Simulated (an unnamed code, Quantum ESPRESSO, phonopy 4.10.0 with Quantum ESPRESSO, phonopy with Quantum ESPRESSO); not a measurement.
# Calculated records

```json
{"subject": "ErSi2 (P6/mmm): converging finite-displacement phonons", "lattice_ang": [[4.0701, 0.0, 0.0], [-2.035, 3.5248, 0.0], [0.0, 0.0, 3.8615]], "atoms": [["Er", 0.0, 0.0, 0.0], ["Si", 0.6667, 0.3333, 0.5], ["Si", 0.3333, 0.6667, 0.5]], "method": "DFT PBEsol, scalar-relativistic, plane waves, PseudoDojo norm-conserving, 4f in core pseudopotentials (and 1 further level or step)", "program": "unnamed code, Quantum ESPRESSO 7.5 and phonopy 4.10.0 with Quantum ESPRESSO 7.5", "settings_of_one_run": "X PBEsol, P PseudoDojo norm-conserving, 4f in core, cutoff 18 Ry, smearing width 0.00735 Ry, 12×12×12 k-mesh, 1×1×1 supercell, displacement 0.02 Å, n displaced cells 2", "notes": "The files freeze the 4f shell of Er into the core, so its moment is left out. No row of the table has an imaginary mode at the zone centre; other wavevectors were not solved. These are harmonic frequencies in the cell as listed, which was not relaxed: anharmonic shifts and linewidths are left out, and soft modes can hang on that cell. Spin-orbit coupling is left out, which can matter for the heavy elements here. In a metal the frequencies hang on the k mesh and the smearing, most of all near Kohn anomalies. The 4f electrons are frozen in the core as for a trivalent ion, in files made for PBE, so their moments and any magnetic order are left out. The structure comes from a database and need not be the phase that is stable at ambient conditions.", "results": {"highest_and_lowest_optical_mode_quantum_espresso_pbesol_pseudodojo_18": "417 and 122 cm⁻¹", "highest_and_lowest_optical_mode_quantum_espresso_pbesol_pseudodojo_26": "418 and 125 cm⁻¹", "highest_and_lowest_optical_mode_quantum_espresso_pbesol_pseudodojo_35": "418 and 124 cm⁻¹", "highest_and_lowest_optical_mode_quantum_espresso_pbesol_pseudodojo_44": "418 and 125 cm⁻¹", "highest_optical_zone_centre_mode_no_lo_to_term_first_level": "417.4 cm⁻¹"}}
```

Wall times in the study that this comes from, which may hold more runs than are used here (PBEsol, ErSi2, 3 atoms), all on 2 threads of Arm Neoverse V1, shared host:

| program | run | k-mesh | cutoff | supercell | runs | wall time |
| --- | --- | --- | --- | --- | --- | --- |
| unnamed code | SCF | 6×6×6 | 761.9 eV | – | 1 | 1.5 s |

[Host names and launcher messages were left out of these logs when they were recorded.]

[Logs are printed without paths, hosts, clocks, repeated set-up lines and the standing remarks that a program may print on its own settings, such as how far it seeks lower states.]

[Hosts, paths, dates, database ids (printed as entryN), source tags and the programs' standing remarks are cut or masked in the printed files.]
